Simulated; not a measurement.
# TiRu (Pm-3m): the cell at rest

Task: relax TiRu (Pm-3m) tightly.

Program: an electronic-structure code. Level of theory: DFT PBEsol, scalar-relativistic, plane waves, PAW; PAW set soft_1. Results are calculated unless marked as measured.

## 1. The structure

It takes space group Pm-3m (No. 221, cubic). Conventional cell: a = 3.067 Å, b = 3.067 Å, c = 3.067 Å, α = 90.00°, β = 90.00°, γ = 90.00°. Nearest to Ti lie 8 Ru at 2.66 Å. Ru has 8 Ti at 2.66 Å nearest. Farther neighbours are not listed.

## 2. Probe on a coarse mesh

First a cheap look: the gap decides the mesh and the occupations, the pressure tells how far the cell has to move.

The input, input.yaml:

```yaml
crystal:
  lattice:
    - [3.067, 0.0, 0.0]
    - [0.0, 3.067, 0.0]
    - [0.0, 0.0, 3.067]
  atoms:
    - { symbol: Ti, position: [0.5, 0.5, 0.5] }
    - { symbol: Ru, position: [0.0, 0.0, 0.0] }
kpoints:
  mp_grid: { grid: [6, 6, 6] }
hamiltonian:
  xc: pbesol
  pseudopotentials: { kind: paw, paw: { folder: soft_1 }, xc_functional: pbe }
scf:
  occupations: { method: gaussian, width: 0.1 }
output:
  forces: true
  stress: true
  eigenvalues: true
```

The run is started by

```
$ dft run input.yaml --threads 4 --pin off --max-ram 10240MiB --backend cpu --events-out ev --progress --plain --runs-dir out
```

Numbers of over 12 decimals in the logs are rounded to 6 here.

What it wrote:

```text
Engine: dft, x86_64-unknown-linux-gnu
Pseudopotentials: kind: paw
Pseudopotential: Ti, paw, valence charge 12, recommended cutoff 420 eV (normal), soft_1/Ti.paw
Pseudopotential: Ru, paw, valence charge 16, recommended cutoff 420 eV (normal), soft_1/Ru.paw
Functional definition: PBEsol
  exchange = pbesol_x
  correlation = pbesol_c
Crystal: 2 atoms, lattice volume = 28.850 Å³
[...]
--- Band table (eV; the first three rows and the last of 20) ---
  k-point 0: bands = [... 10 lower, 14.0309, 17.5025, 17.5025, 17.5025, 20.5336, 20.5336, 22.2886, 22.2886]
  k-point 1: bands = [... 10 lower, 14.4363, 17.4194, 17.4194, 17.6855, 20.0321, 20.7091, 21.4351, 21.4351]
  k-point 2: bands = [... 10 lower, 15.3320, 17.2898, 17.2898, 18.1381, 18.8782, 20.2029, 20.2029, 20.9865]
  k-point 19: bands = [... 10 lower, 15.5381, 17.5804, 17.5804, 17.5804, 19.5313, 19.5313, 21.9651, 21.9651]
[key lines of the parts left out:]
SCF converged after 8 iterations
Free energy (F): -8291.919074 eV
Fermi energy:    19.175292 eV
P = ⅓ Tr σ = -4.6086 GPa (-46.086 kbar)
```

Run time: 0.26 s. Hardware: 4 threads of AMD EPYC 9R45, shared host; peak memory 0.37 GiB.

Numbers from this step:

| Quantity | Value |
| --- | --- |
| pressure | -4.609 GPa |
| volume per atom | 14.42 Å³ |
| gap on the k-mesh | 0 eV |

The coarse mesh shows no gap and a pressure of -4.6 GPa.

## 3. Bringing the structure to rest

The cell and atoms are relaxed, since residual forces and stress would shift the frequencies.

input.yaml, the sections that differ from step 2:

```yaml
kpoints:
  mp_grid: { grid: [14, 14, 14] }
output:
  forces: true
  stress: true
  eigenvalues: true
  write_density: true
  write_potential: true
  elf: true
  volumetric_format: npy
relax:
  adjacent_minimum: "off"
  f_tol: 0.005
  max_steps: 80
  cell: { stress_tol: 0.05 }
# crystal, hamiltonian, scf: as in step 2
```

What it wrote:

```text
[...]
Crystal: 2 atoms, lattice volume = 28.850 Å³
Basis set: ecut = 420 eV, 587 PW (Γ), exchange–correlation on 48×48×48 points (8 copies of the dense FFT grid, shifted against one another)
Bands: 18, of which v1, the nominal top of the filled ones, is band 14 counted from 1 (13 counted from 0)
Symmetry: 48 space group operations
[...]
k-points: 120 of 2744
[...]
SCF iter   1: F=—  HF=-8296.525362 eV  |F-HF|=—  |Δ(HF+E_count)|=         —  Δρ=3.12e-1  dr2=4.70e1  ethr=3.10e-3  ⟨swp⟩=4.4  Hψ=8461  notcnv=0
[...]
SCF iter   9: F=-8291.951964 eV  HF=-8291.951964 eV  |F-HF|=4.47e-10  |Δ(HF+E_count)|=   1.73e-9  Δρ=2.00e-6  dr2=5.78e-10  ethr=3.57e-10  ⟨swp⟩=8.3  Hψ=12896  notcnv=0
the search or the solves at the SCF's close seem to have found levels that the self-consistency loop had missed (the run counts 2). By its estimate they hold under 1e-12 electrons; where the run keeps them, the occupations were computed again with them
SCF 1 converged in 9 iterations: F = -8291.951964 eV  dr2 = 5.78e-10
[...]
relax step   1: F+E_penalty+E_count = -8291.95196391 eV  Δ(F+E_penalty+E_count) = +0.000e0 eV  max|allowed force component| = 2.715e-29 eV/Å  Δτ_max = 0.0000 Å  P = -4.647 GPa  Ω = 28.850 Å³  (9 SCF iters, dr2 threshold 1.00e-7 eV, accepted)
Crystal: 2 atoms, lattice volume = 27.764 Å³
Basis set: ecut = 420 eV, 515 PW (Γ), exchange–correlation on 48×48×48 points (8 copies of the dense FFT grid, shifted against one another)
[...]
iter 1 solved again at ethr=2.34e-4 eV; its pass at ethr=3.10e-3 eV (dr2=6.54e-2 eV) is discarded
[...]
SCF iter   6: F=-8291.954912 eV  HF=-8291.954912 eV  |F-HF|=1.44e-10  |Δ(HF+E_count)|=   1.18e-8  Δρ=1.53e-6  dr2=3.32e-10  ethr=2.68e-10  ⟨swp⟩=5.3  Hψ=12171  notcnv=0
[...]
SCF 2 converged in 6 iterations: F = -8291.954912 eV  dr2 = 3.32e-10
relax step   2: F+E_penalty+E_count = -8291.95491165 eV  Δ(F+E_penalty+E_count) = -2.948e-3 eV  max|allowed force component| = 2.597e-30 eV/Å  Δτ_max = 0.0000 Å  P = +4.347 GPa  Ω = 27.764 Å³  energy of the carried Pulay correction = +8.810e-4 eV  (6 SCF iters, dr2 threshold 2.00e-7 eV, accepted)
Crystal: 2 atoms, lattice volume = 28.279 Å³
[...]
SCF iter   6: F=-8291.961113 eV  HF=-8291.961113 eV  |F-HF|=9.44e-10  |Δ(HF+E_count)|=  7.20e-10  Δρ=1.67e-6  dr2=9.86e-10  ethr=2.58e-11  ⟨swp⟩=4.2  Hψ=10735  notcnv=0
SCF 3 converged in 6 iterations: F = -8291.961113 eV  dr2 = 9.86e-10
relax step   3: F+E_penalty+E_count = -8291.96111280 eV  Δ(F+E_penalty+E_count) = -6.201e-3 eV  max|allowed force component| = 2.892e-30 eV/Å  Δτ_max = 0.0000 Å  P = -0.146 GPa  Ω = 28.279 Å³  energy of the carried Pulay correction = +4.594e-4 eV  (6 SCF iters, dr2 threshold 2.00e-7 eV, accepted)
[...]
relax step   4: F+E_penalty+E_count = -8291.96113501 eV  Δ(F+E_penalty+E_count) = -2.221e-5 eV  max|allowed force component| = 4.667e-30 eV/Å  Δτ_max = 0.0000 Å  P = -0.001 GPa  Ω = 28.261 Å³  energy of the carried Pulay correction = +4.736e-4 eV  (6 SCF iters, accepted)
[...]
SCF iter   9: F=-8291.960659 eV  HF=-8291.960659 eV  |F-HF|=0.00e0  |Δ(HF+E_count)|=    0.00e0  Δρ=1.19e-11  dr2=2.53e-20  ethr=1.00e-12  ⟨swp⟩=1.0  Hψ=4800  notcnv=0
SCF 5 converged in 9 iterations: F = -8291.960659 eV  dr2 = 2.53e-20
relax step   5: F+E_penalty+E_count = -8291.96065851 eV  Δ(F+E_penalty+E_count) = +4.765e-4 eV  max|allowed force component| = 1.085e-30 eV/Å  Δτ_max = 0.0000 Å  P = +0.003 GPa  Ω = 28.261 Å³  stress off target by 2.66e-3 GPa  SCF on the basis re-selected at this cell (its energy is not comparable with the rows above)  (9 SCF iters)
basis re-selected at this cell: Δ(F+E_penalty+E_count) = +4.765e-4 eV, ΔP = +0.003 GPa vs the last step (what re-selecting the basis moved, of the pressure what is left beyond the Pulay correction that the steps carried, after the strain that the cell walked since its last selection, with what the two solves' SCF thresholds leave and, on support functions, any second-order correction that the steps lacked; it is no m [...]
SCF converged after 9 iterations
Free energy (F): -8291.960659 eV
[...]
Internal energy: -8291.958441 eV  (E = F + TS)
E sigma→0 (E₀):  -8291.959550 eV
Entropy (-TS):   -0.002218 eV (-1.109 meV/atom)
Fermi energy:    19.494779 eV
[...]
--- Stress (GPa, compression-positive) ---
        0.002663       0.000000       0.000000
        0.000000       0.002663      -0.000000
        0.000000      -0.000000       0.002663
  P = ⅓ Tr σ = 0.0027 GPa (0.027 kbar)
--- Band table (eV; the first three rows and the last of 120) ---
  k-point 0: bands = [... 10 lower, 14.3734, 17.9550, 17.9550, 17.9550, 21.0349, 21.0349, 22.8389, 22.8389]
  k-point 1: bands = [... 10 lower, 14.4550, 17.9376, 17.9376, 17.9909, 20.9336, 21.0714, 22.6389, 22.6389]
  k-point 2: bands = [... 10 lower, 14.6888, 17.8914, 17.8914, 18.0959, 20.6439, 21.1738, 22.1488, 22.1488]
  k-point 119: bands = [... 10 lower, 15.9606, 18.0033, 18.0033, 18.0033, 20.0765, 20.0765, 22.4824, 22.4824]
--- Relaxed structure (4 steps of the walk, 4 accepted, 1 SCFs on fresh bases) ---
  F+E_penalty+E_count = -8291.96065851 eV   max|allowed force component| = 1.085e-30 eV/Å   (the final SCF, on the basis selected at the relaxed cell)
  cell:  # Å, volume = 28.2611 Å³
    - [3.045998, 0, 0]
    - [0, 3.045998, 0.0]
    - [0, 0, 3.045998]
  atoms:
    - { symbol: Ti, position: [0.5, 0.5, 0.5] }
    - { symbol: Ru, position: [0, 0, 0] }
```

Run time: 2.4 s. Hardware: 4 threads; peak memory 0.43 GiB.

The steps of the relaxation:

| step | energy less that of the first step (eV) | largest force component (eV/Å) | pressure (GPa) | volume (Å³) |
| --- | --- | --- | --- | --- |
| 1 | 0.0000 | 0.0000 | -4.65 | 28.85 |
| 2 | -0.0029 | 0.0000 | 4.35 | 27.76 |
| 3 | -0.0091 | 0.0000 | -0.15 | 28.28 |
| 4 | -0.0092 | 0.0000 | 0.00 | 28.26 |
| 5* | -0.0087 | 0.0000 | 0.00 | 28.26 |

Relaxation steps marked * repeat the geometry before them on a plane-wave basis chosen anew for their cell, so energy and pressure can jump there.

The run keeps the 48 symmetry operations that it works with, so distortions that break them were not tested.

| conventional cell, symmetrised | before | after | change |
| --- | --- | --- | --- |
| a (Å) | 3.067 | 3.046 | -0.7 % |
| b (Å) | 3.067 | 3.046 | -0.7 % |
| c (Å) | 3.067 | 3.046 | -0.7 % |
| volume (Å³/atom) | 14.42 | 14.13 | -2.0 % |

The relaxed structure:

```cif
data_structure
_symmetry_space_group_name_H-M 'P 1'
_symmetry_Int_Tables_number 1
_cell_length_a 3.0460
_cell_length_b 3.0460
_cell_length_c 3.0460
_cell_angle_alpha 90.000
_cell_angle_beta 90.000
_cell_angle_gamma 90.000
_cell_volume 28.26
loop_
_atom_site_label
_atom_site_type_symbol
_atom_site_fract_x
_atom_site_fract_y
_atom_site_fract_z
_atom_site_occupancy
Ti1 Ti 0.50000 0.50000 0.50000 1
Ru2 Ru 0.00000 0.00000 0.00000 1
```

Numbers from this step:

| Item | Value |
| --- | --- |
| pressure | 0.002663 GPa |
| volume per atom | 14.13 Å³ |

ELF in the ac plane at fractional y = 0.000, with atoms of Ru within 0.2 Å of it. It is the smooth field of the valence electrons, not physical close to the nuclei.

Ten even steps from '0' (0.20) to '9' (0.62):
```
7898400353004898
9998411454114899
7886312464213688
4443223565322344
0011234555432110
0012344333443210
2344553222355443
5556653212356655
2344553222355443
0012344333443210
0011234555432110
4443223565322344
7886312464213688
9998411454114899
7898400353004898
5797400252004797
```
Columns run along a (3.0 Å), rows up along c (3.0 Å). Atoms in or near the plane, at fractional coordinates: Ru at (0.00, 0.00).

Valence density in the ac plane at fractional y = 0.000, with atoms of Ru within 0.2 Å of it. It is the smooth field of the valence electrons, not physical close to the nuclei.

Ten even steps from '0' (0 e/Å³) to '9' (12 e/Å³):
```
9863100000001368
6642000000000246
3321000000000123
1100000000000001
0000000000000000
0000000000000000
0000000000000000
0000000000000000
0000000000000000
0000000000000000
0000000000000000
1100000000000001
3321000000000123
6642000000000246
9863100000001368
9963100000001369
```
Columns run along a (3.0 Å), rows up along c (3.0 Å). Atoms in or near the plane, at fractional coordinates: Ru at (0.00, 0.00).

Electrostatic potential energy in the ac plane at fractional y = 0.000, with atoms of Ru within 0.2 Å of it. With pseudopotentials it is smooth inside the atoms' cores, unlike the true potential.

Ten even steps from '_' (-80 eV) to '@' (21 eV):
```
____..--**%%@@@@@@@@@@%%**--..__
__..::==##%%@@@@@@@@@@%%##==::..
::--==**%%@@@@@@@@@@@@@@%%**==--
++**##%%@@@@@@@@@@@@@@@@@@%%##**
%%%%%%@@@@@@@@@@@@@@@@@@@@@@%%%%
@@@@@@@@@@@@@@@@@@@@@@@@@@@@@@@@
@@@@@@@@@@@@@@@@@@@@@@@@@@@@@@@@
@@@@@@@@@@@@@@@@@@@@@@@@@@@@@@@@
@@@@@@@@@@@@@@@@@@@@@@@@@@@@@@@@
@@@@@@@@@@@@@@@@@@@@@@@@@@@@@@@@
%%%%%%@@@@@@@@@@@@@@@@@@@@@@%%%%
++**##%%@@@@@@@@@@@@@@@@@@%%##**
::--==**%%@@@@@@@@@@@@@@%%**==--
__..::==##%%@@@@@@@@@@%%##==::..
____..--**%%@@@@@@@@@@%%**--..__
______::++%%@@@@@@@@@@%%++::____
```
Columns run along a (3.0 Å; values clipped at the 3rd and 97th percentile), rows up along c (3.0 Å). Atoms in or near the plane, at fractional coordinates: Ru at (0.00, 0.00).

In this step the volume went from 14.42 to 14.13 Å³/atom.

## 4. Relaxing to small forces for the phonons

Phonons need a cell at rest on their own settings, so the relaxation is repeated with tight tolerances on forces and stress on the k mesh and occupations of the first response run.

The input, input.yaml:

```yaml
crystal:
  lattice:
    - [3.0459980324, 0.0, 0.0]
    - [0.0, 3.0459980324, 0.0]
    - [0.0, 0.0, 3.0459980324]
  atoms:
    - { symbol: Ti, position: [0.5, 0.5, 0.5] }
    - { symbol: Ru, position: [0.0, 0.0, 0.0] }
kpoints:
  mp_grid: { grid: [16, 16, 16] }
hamiltonian:
  xc: pbesol
  pseudopotentials: { kind: paw, paw: { folder: soft_1 }, xc_functional: pbe }
scf:
  occupations: { method: methfessel_paxton, width: 0.2 }
output:
  forces: true
  stress: true
  eigenvalues: true
relax:
  adjacent_minimum: "off"
  f_tol: 0.001
  max_steps: 60
  cell: { stress_tol: 0.01 }
```

What it wrote:

```text
[...]
Crystal: 2 atoms, lattice volume = 28.261 Å³
Basis set: ecut = 420 eV, 515 PW (Γ), exchange–correlation on 48×48×48 points (8 copies of the dense FFT grid, shifted against one another)
Bands: 18, of which v1, the nominal top of the filled ones, is band 14 counted from 1 (13 counted from 0)
[... 1 set-up line as in the run before ...]
[...]
k-points: 165 of 4096
[...]
k-point 164: bands = [... 10 lower, 15.9616, 18.0058, 18.0058, 18.0058, 20.0768, 20.0768, 22.4862, 22.4862]
--- Relaxed structure (2 steps of the walk, 2 accepted, 1 SCFs on fresh bases) ---
[...]
cell:  # Å, volume = 28.2586 Å³
    - [3.045910, 0, 0.0]
    - [0, 3.045910, 0.0]
    - [0.0, 0.0, 3.045910]
  atoms:
    - { symbol: Ti, position: [0.5, 0.5, 0.5] }
    - { symbol: Ru, position: [0, 0, 0] }
[key lines of the parts left out:]
SCF converged after 4 iterations
Free energy (F): -8291.958261 eV
Fermi energy:    19.489185 eV
P = ⅓ Tr σ = 0.0088 GPa (0.088 kbar)
```

Run time: 1.8 s. Hardware: 4 threads; peak memory 0.48 GiB; 6 s of CPU time.

Little changed from the start: no atom moved by 0.005 Å and no cell edge by 0.1 %.

This step gave:

* pressure: 0.008831 GPa

The forces vanish by symmetry and the pressure is 0.009 GPa, within the tolerances set. The cell now holds 14.13 Å³/atom.

## 5. Outcome

```json
{
  "space group after relaxation (within 0.01 Å)": "Pm-3m",
  "lattice constant a": "3.046 Å",
  "lattice constant b": "3.046 Å",
  "lattice constant c": "3.046 Å",
  "volume per atom": "14.1 Å³"
}
```

What this shows: The forces vanish by symmetry and the pressure is 0.009 GPa, within the tolerances set. The cell now holds 14.13 Å³/atom. The relaxation keeps the symmetry of its start, so it says nothing on stability against lower symmetry. The PAW files were made for PBE and serve the other functionals too.

[Logs are printed without paths, hosts, clocks, repeated set-up lines and the standing remarks that a program may print on its own settings, such as how far it seeks lower states.]

[Hosts, paths, dates, database ids (printed as entryN), source tags and the programs' standing remarks are cut or masked in the printed files.]
